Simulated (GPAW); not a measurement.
# How the form of the self-energy moves the gap of RbBr (Pm-3m)

Wanted: the gap of RbBr (Pm-3m) under several approximations, with cost.

Method: LDA and many-body steps on it, plane waves, in GPAW 26.7.0.

## (1) Starting point

Symmetry: Pm-3m, No. 221, cubic system. Conventional cell: a = 4.126 Å, b = 4.126 Å, c = 4.126 Å, α = 90.00°, β = 90.00°, γ = 90.00°. Rb has 8 Br at 3.57 Å nearest. Nearest to Br lie 8 Rb at 3.57 Å. Farther neighbours and most contacts between anions are not listed.

Structure file:

```xyz
2
Lattice="4.1261 0.0000 0.0000 0.0000 4.1261 0.0000 0.0000 0.0000 4.1261" Properties=species:S:1:pos:R:3 pbc="T T T"
Rb    0.0000    0.0000    0.0000
Br    2.0630    2.0630    2.0630
```

The cell and positions are those that the Materials Project relaxed with its own functionals (PBE, PBE+U or r2SCAN), kept fixed. This is not the form that RbBr usually takes at ambient conditions.

## (2) Empty states on the mesh, 4×4×4 mesh, 169 bands

This step: GPAW 26.7.0; DFT, LDA, plane waves, PAW.

The sums over transitions need many empty states on a uniform mesh; this step solves for them.

File run.py:

```python
import json
import numpy as np
from gpaw.mpi import world
from gpaw import GPAW

calc = GPAW('gs.gpw').fixed_density(kpts={'size': (4, 4, 4), 'gamma': True},
    parallel={'domain': 1, 'band': 1},
    txt='nscf.txt')
calc.diagonalize_full_hamiltonian(nbands=169)
calc.write('full.gpw', mode='all')
res = {}
kpts = calc.get_ibz_k_points()
res['kpts'] = kpts
res['eigenvalues'] = [calc.get_eigenvalues(kpt=k) for k in range(len(kpts))]
res['n_electrons'] = calc.get_number_of_electrons()

if world.rank == 0:
    with open('result.json', 'w') as f:
        json.dump(res, f, default=lambda x: x.tolist())
```

Started as:

```
> mpirun -n 4 gpaw python run.py
```

Numbers of over 12 decimals in the logs are rounded to 6 here.

Output:

```text
Diagonalizing LCAO Hamiltonian
Converting LCAO to pw mode
convergence criteria:
- Maximum integral of absolute [eigenst]ate change: 4e-08 eV^2 / valence electron
maximum number of iterations: 100

SCF iterations
|iter     |     time |      energy | eigst |  dens |
|iter:   1|  |             | +1.37 |       |
|iter:   2|  |             | +0.20 |       |
|iter:   3|  |             | -0.89 |       |
[...]
|iter:   8|  |             | -6.37 |       |
|iter:   9|  |             | -7.27 |       |
|iter:  10|  |             | -7.76c|       |
SCF steps: 10
  __  _  _
 | _ |_)|_||  |
 |__||  | ||/\| - 26.7.0

Input parameters:
  mode=PW(ecut=450.000000),
  convergence={'density': 1e-06, 'bands': -3},
  gpts=array([21, 21, 21]),
  kpts=MonkhorstPack(size=(4, 4, 4), gamma=True),
  maxiter=100,
  nbands=15,
  occupations=Occupations(name='fermi-dirac', width=0.001, fixmagmom=False),
  parallel={'domain': 1, 'band': 1},
  xc=XC(name='LDA')
Matrix size: 1514x1514
# Writing to full.gpw (mode='all')
  [... matrices ...]

timing:  # [seconds]
  Total: 9.320  # ━━━━━━━━━━━━━━━━━━━━━━━━━━━━━━━━━━━━━━━━━━━━━━━━━━━━━━━━━━━
```

The job ended after 13 s (4 MPI ranks of Arm Neoverse V2, shared host; peak memory 1.3 GiB).

Numbers from this step:

```
gap                                                           : 3.678 eV
k of the valence top                                          : 0.5, 0.5, 0
k of the conduction bottom                                    : 0, 0, 0
least direct gap                                              : 3.837 eV
k points computed                                             : 10
lowest point of the top converged band, above the valence top : 92.5571 eV
```

On this mesh the gap is 3.678 eV.

## (3) G0W0, Godby-Needs plasmon pole

G0W0 replaces the xc potential by the self-energy, built once from these orbitals. Only a window of levels is corrected, while the sums run over the empty bands that the input names.

This step: G0W0 with a vertex from the rALDA kernel on LDA, plane waves, PAW.

File run.py:

```python
import json
import numpy as np
from gpaw.mpi import world
from gpaw.response.g0w0 import G0W0

gw = G0W0('full.gpw',
    filename='gw',
    kpts=[0, 7],
    bands=(6, 10),
    ecut=100,
    nbands=159,
    integrate_gamma='WS',
    ppa=True,
    xc='rALDA',
    fxc_mode=None,
    fxc_modes=['GWP', 'GWS', 'GWG'],
    do_GW_too=True)
gw.calculate()
res = {mode: {k: v for k, v in r.items() if k != 'sigma_eskwn'}
       for mode, r in gw.all_results.items()}

if world.rank == 0:
    with open('result.json', 'w') as f:
        json.dump(res, f, default=lambda x: x.tolist())
```

Started as:

```
> mpirun -n 4 gpaw python run.py
```

Output:

```text
Using integrator: PointIntegrator
FrequencyGridDescriptor(from 0.000+0.000j to 0.000+27.211j eV, 2 points)
Nonperiodic BCs:  [False False False]
Using integrator: PointIntegrator
FrequencyGridDescriptor(from 0.000+0.000j to 0.000+27.211j eV, 2 points)
Nonperiodic BCs:  [False False False]
  ___  _ _ _
 |   || | | |
 | | || | | |
 |__ ||_____|
 |___|

BZ k-points: Symmetries present (total): 48

  [... matrices ...]
64 k-points: 4 x 4 x 4 Monkhorst-Pack grid + [1/8,1/8,1/8]
10 k-points in the irreducible part of the Brillouin zone
       k-points in crystal coordinates                weights
   0:     0.00000000    0.00000000    0.00000000          1/64
   1:     0.25000000    0.00000000    0.00000000          6/64
   2:     0.25000000    0.25000000    0.00000000         12/64
   3:     0.25000000    0.25000000    0.25000000          8/64
   4:     0.50000000    0.00000000    0.00000000          3/64
   5:     0.50000000    0.25000000    0.00000000         12/64
   6:     0.50000000    0.25000000    0.25000000         12/64
   7:     0.50000000    0.50000000    0.00000000          3/64
   8:     0.50000000    0.50000000    0.25000000          6/64
   9:     0.50000000    0.50000000    0.50000000          1/64

Distributing spins, k-points and bands (1 x 2 x 4) over 4 processes
Number of blocks: 1

Quasi particle states:
k-points (IBZ indices): [0, 7]
Band range: (6, 10)
  [... matrices ...]
Computational parameters:
Plane wave cut-off: 100 eV
Number of bands: 159
Coulomb cutoff: None
Broadening: 0.1 eV

fxc modes: GW, GWG, GWP, GWS
Kernel: rALDA
Using Godby-Needs plasmon-pole approximation:
  Fitting energy: i*E0, E0 = 1.000 Hartree
Summing all q:

Calculating screened Coulomb potential
No Coulomb truncation
FrequencyGridDescriptor(from 0.000+0.000j to 0.000+27.211j eV, 2 points)
Removing empty qpoint cache files...

Calculating chi0 body with:
    Ground state adapter containing:
    Number of spins: 1
    Number of kpoints: 64
    Number of irreducible kpoints: 10
    Number of completely occupied states: 8
    Number of partially occupied states: 8
    Occupied states memory: 1.130493 M / cpu

    Linear response parametrization:
    q_c: [0.0, 0.0, 0.0]
    Number of frequency points: 2
    Planewave cutoff: 100.0
    Number of bands: 159
    Number of planewaves: 171
    Broadening (eta): 1e-06
    comm.size: 4
    kncomm.size: 4
    blockcomm.size: 1

    Memory estimate of potentially large arrays:
        chi0_wGG: 0.892365 M / cpu
Integrating chi0 body.

Symmetries of q_c:
    Direct symmetries (Uq -> q): 48
    Indirect symmetries (TUq -> q): 0
In total 48 allowed symmetries.

  [... matrices ...]
10 groups of equivalent kpoints. 84.375% reduction.

Integral kind: response function
Integrating chi0 head and wings.

Symmetries of q_c:
    Direct symmetries (Uq -> q): 48
    Indirect symmetries (TUq -> q): 0
In total 48 allowed symmetries.

  [... matrices ...]
10 groups of equivalent kpoints. 84.375% reduction.

Integral kind: response function wings
Calculating rALDA kernel at 100.0 eV cutoff
q point 0 complete
q point 1 complete
q point 2 complete
q point 3 complete
q point 4 complete
q point 5 complete
q point 6 complete
q point 7 complete
q point 8 complete
q point 9 complete

Calculating chi0 body with:
    Ground state adapter containing:
    Number of spins: 1
[... the further q-points ...]

Results:
f:      Occupation numbers
eps:     KS-eigenvalues [eV]
vxc:     KS vxc [eV]
exx:     Exact exchange [eV]
sigma:   Self-energies [eV]
dsigma:  Self-energy derivatives
Z:       Renormalization factors
qp:      QP-energies [eV]

k-point 0 (0): (0.000, 0.000, 0.000)                GWP
band       f     eps     vxc     exx   sigma  dsigma       Z      qp
                                                                  GWP
   6   1.000   0.793 -15.922 -19.452   1.911  -0.246   0.803  -0.507
   7   1.000   0.793 -15.922 -19.452   1.911  -0.246   0.803  -0.507
   8   0.000   4.630  -9.734  -5.298  -3.307  -0.172   0.853   5.593
   9   0.000   6.270  -8.355  -3.809  -3.348  -0.172   0.853   7.292
                                                                  GWS
   6   1.000   0.793 -15.922 -19.452   2.178  -0.206   0.829  -0.328
   7   1.000   0.793 -15.922 -19.452   2.178  -0.206   0.829  -0.328
[...]
GWG
[...]
GW
[...]
k-point 1 (7): (0.500, 0.500, 0.000)                GWP
band       f     eps     vxc     exx   sigma  dsigma       Z      qp
                                                                  GWP
[...]
GWS
[...]
GWG
[...]
GW
[...]
7   1.000   0.952 -16.061 -19.559   1.861  -0.229   0.813  -0.380
   8   0.000   5.945  -8.598  -4.060  -3.196  -0.159   0.863   7.104
   9   0.000   6.911  -9.490  -4.752  -3.201  -0.163   0.860   8.233
```

Run time: 3.2 min. Hardware: 4 MPI ranks; peak memory 2.5 GiB.

This step gave:

| Property | Result |
| --- | --- |
| gap with the vertex in the polarisability | 5.927 eV |
| gap with the vertex in the self-energy | 6.426 eV |
| gap with the vertex in both | 6.244 eV |
| G0W0 gap on the points computed | 6.138 eV |
| least direct G0W0 gap on the computed points | 6.311 eV |
| Z at the valence top | 0.8134 |
| Z at the conduction bottom | 0.8622 |
| starting gap on the mesh | 3.678 eV |
| k of the valence top | 0.5, 0.5, 0 |
| k of the conduction bottom | 0, 0, 0 |

The gap on the mesh goes from 3.68 eV to 6.14 eV, a correction of +2.46 eV.

## (4) G0W0 with rALDA vertex

Edit run.py of step 3 so:

```diff
@@ -9,4 +9,4 @@
     bands=(6, 10),
-    ecut=100,
-    nbands=159,
+    ecut=60,
+    nbands=74,
     integrate_gamma='WS',
@@ -14,5 +14,3 @@
     xc='rALDA',
-    fxc_mode=None,
-    fxc_modes=['GWP', 'GWS', 'GWG'],
-    do_GW_too=True)
+    fxc_mode='GWG')
 gw.calculate()
```

Started as:

```
> mpirun -n 4 gpaw python run.py
```

Output:

```text
Using integrator: PointIntegrator
FrequencyGridDescriptor(from 0.000+0.000j to 0.000+27.211j eV, 2 points)
Nonperiodic BCs:  [False False False]
Using integrator: PointIntegrator
FrequencyGridDescriptor(from 0.000+0.000j to 0.000+27.211j eV, 2 points)
Nonperiodic BCs:  [False False False]
  ___  _ _ _
 |   || | | |
 | | || | | |
 |__ ||_____|
 |___|

BZ k-points: Symmetries present (total): 48

  [... matrices ...]
64 k-points: 4 x 4 x 4 Monkhorst-Pack grid + [1/8,1/8,1/8]
10 k-points in the irreducible part of the Brillouin zone
       k-points in crystal coordinates                weights
   0:     0.00000000    0.00000000    0.00000000          1/64
   1:     0.25000000    0.00000000    0.00000000          6/64
   2:     0.25000000    0.25000000    0.00000000         12/64
[...]
8:     0.50000000    0.50000000    0.25000000          6/64
   9:     0.50000000    0.50000000    0.50000000          1/64

Distributing spins, k-points and bands (1 x 2 x 4) over 4 processes
Number of blocks: 1

Quasi particle states:
k-points (IBZ indices): [0, 7]
Band range: (6, 10)
  [... matrices ...]
Computational parameters:
Plane wave cut-off: 60 eV
Number of bands: 74
Coulomb cutoff: None
Broadening: 0.1 eV

fxc modes: GWG
Kernel: rALDA
Using Godby-Needs plasmon-pole approximation:
  Fitting energy: i*E0, E0 = 1.000 Hartree
Summing all q:

Calculating screened Coulomb potential
No Coulomb truncation
FrequencyGridDescriptor(from 0.000+0.000j to 0.000+27.211j eV, 2 points)
Removing empty qpoint cache files...

Calculating chi0 body with:
    Ground state adapter containing:
    Number of spins: 1
    Number of kpoints: 64
    Number of irreducible kpoints: 10
    Number of completely occupied states: 8
    Number of partially occupied states: 8
[...]
Linear response parametrization:
    q_c: [0.0, 0.0, 0.0]
    Number of frequency points: 2
    Planewave cutoff: 60.0
    Number of bands: 74
    Number of planewaves: 81
    Broadening (eta): 1e-06
    comm.size: 4
    kncomm.size: 4
    blockcomm.size: 1

    Memory estimate of potentially large arrays:
        chi0_wGG: 0.200226 M / cpu
Integrating chi0 body.

Symmetries of q_c:
    Direct symmetries (Uq -> q): 48
    Indirect symmetries (TUq -> q): 0
In total 48 allowed symmetries.

  [... matrices ...]
10 groups of equivalent kpoints. 84.375% reduction.

Integral kind: response function
Integrating chi0 head and wings.

Symmetries of q_c:
    Direct symmetries (Uq -> q): 48
    Indirect symmetries (TUq -> q): 0
In total 48 allowed symmetries.

  [... matrices ...]
10 groups of equivalent kpoints. 84.375% reduction.

Integral kind: response function wings
Calculating rALDA kernel at 60.0 eV cutoff
q point 0 complete
q point 1 complete
q point 2 complete
[...]
q point 8 complete
q point 9 complete

Calculating chi0 body with:
    Ground state adapter containing:
    Number of spins: 1
[... the further q-points ...]

Results:
f:      Occupation numbers
eps:     KS-eigenvalues [eV]
vxc:     KS vxc [eV]
exx:     Exact exchange [eV]
sigma:   Self-energies [eV]
dsigma:  Self-energy derivatives
Z:       Renormalization factors
qp:      QP-energies [eV]

k-point 0 (0): (0.000, 0.000, 0.000)                GWG
band       f     eps     vxc     exx   sigma  dsigma       Z      qp
                                                                  GWG
   6   1.000   0.793 -15.922 -19.452   2.388  -0.211   0.826  -0.150
   7   1.000   0.793 -15.922 -19.452   2.388  -0.211   0.826  -0.150
   8   0.000   4.630  -9.734  -5.298  -2.659  -0.143   0.875   6.184
[...]
k-point 1 (7): (0.500, 0.500, 0.000)                GWG
band       f     eps     vxc     exx   sigma  dsigma       Z      qp
                                                                  GWG
[...]
8   0.000   5.945  -8.598  -4.060  -2.682  -0.144   0.874   7.569
   9   0.000   6.911  -9.490  -4.752  -2.712  -0.146   0.873   8.680
```

Run time: 32 s. Hardware: 4 MPI ranks; peak memory 1.5 GiB.

This step gave:

| Item | Value |
| --- | --- |
| quasiparticle gap on the points computed | 6.160 eV |
| least direct quasiparticle gap on the computed points | 6.335 eV |
| Z at the valence top | 0.8259 |
| Z at the conduction bottom | 0.8745 |
| starting gap on the mesh | 3.678 eV |
| k of the valence top | 0.5, 0.5, 0 |
| k of the conduction bottom | 0, 0, 0 |

Against G0W0 in GPAW (4×4×4 mesh, 159 bands, screening to 100 eV, Godby-Needs plasmon pole), the gap moves by +0.022 eV.

## (5) Side by side

Times are wall times on 4 MPI ranks of Arm Neoverse V2, shared host, good to a factor of about two.

| run | mesh | bands | screening cutoff (eV) | DFT gap (eV) | gap on the mesh (eV) | direct (eV) | time |
| --- | --- | --- | --- | --- | --- | --- | --- |
| G0W0, Godby-Needs plasmon pole | 4×4×4 | 159 | 100 | 3.678 | 6.138 | 6.311 | 3.2 min |
| G0W0 with rALDA vertex | 4×4×4 | 74 | 60 | 3.678 | 6.160 | 6.335 | 32 s |

## (6) What came out

- G0W0, Godby-Needs plasmon pole: 6.138 eV
- G0W0 with rALDA vertex: 6.160 eV
- known limits: not at the basis limit; no spin-orbit coupling; coarse k mesh

In words: G0W0 with rALDA vertex: +0.022 eV against G0W0, Godby-Needs plasmon pole, at other bands or cutoff, so not like for like. With the rALDA kernel as a vertex the gap is 5.93 eV (in the polarisability), 6.43 eV (in the self-energy) and 6.24 eV (in both), against 6.14 eV without. Bands and cutoff are finite, so the gap is not at the basis limit. The miss can reach some tenths of an eV and take either sign; the mesh is an error of its own. These stock PAW sets were not made for GW; the filled d or f shell of Br lies in the frozen core, which bears on start and correction. In the G0W0 runs levels were corrected at 2 k points alone, so a gap called «on the mesh» is the least over those, and an edge elsewhere would be missed. The 4×4×4 mesh is coarse for this cell, which bears on the long-range parts of exchange and screening. The many-body steps are scalar-relativistic: spin-orbit coupling is not in them.

[Paths, hosts, dates, memory and timing lines, banners, echoed tables and standing remarks are left out of the program output.]

[Logs are printed without paths, hosts, clocks, repeated set-up lines and the standing remarks that a program may print on its own settings, such as how far it seeks lower states.]

[Runs of the session that timed out or met a known fault of the program may be left out.]

[Hosts, paths, dates, database ids (printed as entryN), source tags and the programs' standing remarks are cut or masked in the printed files.]
